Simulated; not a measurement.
# Angle-resolved view of the (110) face of hcp Mg (20-atom slab), part 3 of 4

Aim: the bands that angle-resolved photoemission would see on the (110) face of hcp Mg (20-atom slab), and the vacuum level.

DFT, PBEsol, plane-wave PAW, default files, scalar-relativistic.

So far. Step 2 (The crystal that the slab is cut from): At the Fermi level the DOS is 0.78 states/eV a cell.

## Step 4: Layer-resolved bands, DOS and potential (continued)

This run's widths, added to any smearing of the DOS itself: Gaussian 0.3 eV, Lorentzian 0.2 eV plus 0.08 an eV of depth. Intensity against binding energy, zero at the Fermi level; values in % of the maximum within 13 eV:

```
binding energy (eV)  21.2 eV  100 eV  1486.7 eV  5950 eV  9251.7 eV
               -1.0     3.44    3.74       3.34     3.28       3.27
               -0.5     6.72    7.93       6.44     6.25       6.23
                0.0     37.8    50.3       35.3     33.7       33.6
                0.5     63.5    85.6       59.2     56.4       56.2
                1.0     83.7    99.7       80.0     77.6       77.4
                1.5     88.6    91.5       86.5     85.2       85.0
                2.0     97.9    91.3       97.1     96.5       96.5
                2.5     99.6    87.4       99.8     99.8       99.8
                3.0     92.8    77.9       93.7     94.2       94.2
                3.5     90.9    74.0       92.4     93.1       93.3
                4.0     80.8    64.2       82.5     83.4       83.6
                4.5     74.2    58.0       76.1     77.1       77.3
                5.0     64.1    49.4       65.9     66.8       67.0
                5.5     53.0    40.3       54.7     55.6       55.7
                6.0     39.7    29.7       41.3     42.1       42.2
                6.5     25.2    18.6       26.4     27.0       27.1
                7.0     11.8    8.70       12.3     12.6       12.7
                7.5     5.59    4.24       5.82     5.93       5.95
                8.0     3.41    2.63       3.53     3.58       3.59
                8.5     2.38    1.86       2.45     2.49       2.50
```

Maxima picked by a test of local sharpness, so broad peaks and shoulders can be missing; peaks within 0.45 eV of a curve's cut are left out. Valence peaks, by row:

| photon energy (eV) | binding energy (eV) | height (% of the maximum within 13 eV) | main shell | its share (%) |
| --- | --- | --- | --- | --- |
| 21.2 | 2.4 | 100 | Mg 3s | 97.4 |
| 100 | 1.75 | 92.86 | Mg 3s | 76.72 |
| 100 | 1 | 100 | Mg 3s | 58.94 |
| 1487 | 2.45 | 100 | Mg 3s | 98.89 |
| 5950 | 2.45 | 100 | Mg 3s | 99.8 |
| 9252 | 2.45 | 100 | Mg 3s | 99.88 |

The planar mean, electrostatic potential oscillates, so the rows of the table below give means over windows of 1.55 Å about each position, cut where the curve ends. Its maxima inside the range that stand out by 2 % of the span (Å: eV): 8.9: -2.95, 10.4: -1.60, 12.0: -2.27, 13.7: -1.88, 15.2: -1.83, 16.8: -1.88, 18.5: -2.27, 20.0: -1.60, 21.6: -2.95. Its minima: 8.2: -6.56, 9.6: -6.66, 11.3: -6.56, 12.8: -6.57, 14.4: -6.49, 16.1: -6.49, 17.6: -6.57, 19.2: -6.56, 20.9: -6.66, 22.3: -6.56.

From the Fermi level. Table of planar mean, electrostatic potential by z; means over each step:

z (Å), planar mean, electrostatic potential (eV) and a bar from the least value:
```
     0.78       3.47 ##############################
     2.33       3.47 ##############################
     3.88       3.47 ##############################
     5.43       3.39 ##############################
     6.98       1.49 #######################
     8.53      -4.65 
    10.08      -3.99 ##
    11.63      -4.32 #
    13.18      -4.14 ##
    14.73      -4.12 ##
    16.28      -4.14 ##
    17.83      -4.30 #
    19.38      -4.12 ##
    20.93      -4.51 #
    22.48      -3.47 ####
    24.03       2.81 ############################
    25.58       3.45 ##############################
    27.13       3.47 ##############################
    28.68       3.47 ##############################
    30.23       3.47 ##############################
```

Shapes are the site's partial DOS without matrix elements, which overweights lines from ligand s bands. The intensity, Mg L2,3 by emission energy less the core level's binding energy, zero at the Fermi level; read off at these points:

emission energy less the core level's binding energy (eV), intensity, Mg L2,3 (% of the unpolarised maximum) and a bar:
```
    -8.68        1.5 
    -8.38        1.8 
    -8.18        2.2 
    -7.88        2.9 #
    -7.58        4.4 #
    -7.28        7.4 ##
    -7.08       10.8 ###
    -6.78       18.1 #####
    -6.47       27.3 ########
    -6.17       36.9 ###########
    -5.97       42.9 #############
    -5.67       51.3 ###############
    -5.38       58.8 ##################
    -5.17       63.6 ###################
    -4.88       70.5 #####################
    -4.58       76.3 #######################
    -4.28       81.0 ########################
    -4.08       84.3 #########################
    -3.77       89.6 ###########################
    -3.48       93.5 ############################
    -3.17       95.3 #############################
    -2.98       96.5 #############################
    -2.67       98.9 ##############################
    -2.38      100.0 ##############################
    -2.08       98.0 #############################
    -1.88       95.0 #############################
    -1.57       88.8 ###########################
    -1.27       82.4 #########################
    -1.07       77.7 #######################
    -0.78       68.2 ####################
    -0.47       56.3 #################
    -0.17       41.5 ############
     0.03       29.3 #########
     0.33       12.4 ###
     0.62        3.9 #
     0.93        1.6 
     1.12        1.2 
     1.43        1.0
```

The spectra weight each projected shell by its atomic cross section (Dirac–Hartree–Slater) and angular factor, for linear light with the analyser at 0° from the polarisation. Broadening, on top of any smearing of the DOS itself: a Gaussian of 0.3 eV and a Lorentzian of 0.2 eV plus 0.08 times the binding energy (full widths), Fermi edge at 300 K. Each atom is damped by exp[−depth/(λ cos θ)], θ = 0° from the normal, λ from the universal curve. Curves are cut 10 eV under the photon energy, above any shell that the free atom's threshold puts out of reach, or at the lower edge of the window: 8.7 eV at 21.2 eV, 8.7 eV at 100 eV, 8.7 eV at 1486.7 eV, 8.7 eV at 5950 eV and 8.7 eV at 9251.7 eV. A star in tables and legends marks shells that hold the states left over by the projection (26.1 % of the filled ones), a stand-in for orbitals that the files don't project on. Dipole terms alone, which is rough above 3 keV; no background, satellites or final-state effects.

Share of each shell in the spectrum's area (%), by photon energy:

| shell | 21.2 eV | 100 eV | 1486.7 eV | 5950 eV | 9251.7 eV |
| --- | --- | --- | --- | --- | --- |
| Mg 3s | 96.2 | 80.3 | 98.3 | 99.7 | 99.8 |
| Mg 3p* | 3.8 | 19.7 | 1.7 | 0.3 | 0.2 |

Regions along c: top from 20.0 to 26.3 Å, middle from 13.0 to 17.5 Å.

States with weight above 0.08 nearest the zero at X of the zone, within the window kept, -6.8 to 3.6 eV (levels that the program groups as degenerate share a row):

```
E (eV)  weight, total  weight, top  weight, middle
 -1.30           2.00         0.47            0.55
 -1.04           2.00         0.15            0.92
 -0.74           2.00         0.41            0.19
 -0.39           2.00         0.12            1.02
 -0.20           2.00         0.42            0.44
 -0.17           2.00         0.53            0.70
  0.05           2.00         0.49            0.20
  0.62           2.00         0.52            0.63
  0.77           2.00         0.52            0.50
  1.31           2.00         0.68            0.31
```

States with weight above 0.08 nearest the zero at Y of the zone, within the window kept, -6.8 to 3.6 eV (levels that the program groups as degenerate share a row):

```
E (eV)  weight, total  weight, top  weight, middle
 -1.44           2.00         0.47            0.55
 -0.51           2.00         0.15            0.92
 -0.19           2.00         0.52            0.42
 -0.19           2.00         0.41            0.20
 -0.04           2.00         0.14            0.99
  0.28           2.00         0.40            0.20
  0.40           2.00         0.54            0.68
  0.74           2.00         0.53            0.59
  1.18           2.00         0.49            0.52
  1.44           2.00         0.66            0.37
```

States with weight above 0.08 nearest the zero at S of the zone, within the window kept, -6.8 to 3.6 eV (levels that the program groups as degenerate share a row):

```
E (eV)  weight, total  weight, top  weight, middle
 -4.25           4.00         0.31            1.84
 -3.90           4.00         0.79            0.46
 -3.27           4.00         1.03            1.33
 -2.43           4.00         0.94            1.15
 -1.33           4.00         0.88            0.81
 -0.11           4.00         1.02            1.00
  1.20           4.00         1.04            0.92
  2.58           4.00         1.13            0.81
```

The largest force component on a free atom is 0.032 eV/Å, a little over the usual target of 0.03 eV/Å. At the Fermi level the DOS is 9.93 states/eV a cell.

Cost of the run (SCF, states at listed k-points, fields at the nuclei and DOS, PBEsol, Mg, 20 atoms, k-mesh 8×8×1, cutoff 420 eV): 2.9 min of wall time on 4 threads of Intel Xeon at 2.50GHz (Skylake/Cascade Lake), shared host.

(Part 3 of 4 ends here.)

[Logs are printed without paths, hosts, clocks, repeated set-up lines and the standing remarks that a program may print on its own settings, such as how far it seeks lower states.]

[Hosts, paths, dates, database ids (printed as entryN), source tags and the programs' standing remarks are cut or masked in the printed files.]

[Maps of the electrostatic potential energy from the program leave out the sawtooth potential of an applied field or a dipole correction, so their vacuum need not be flat; work functions include it.]
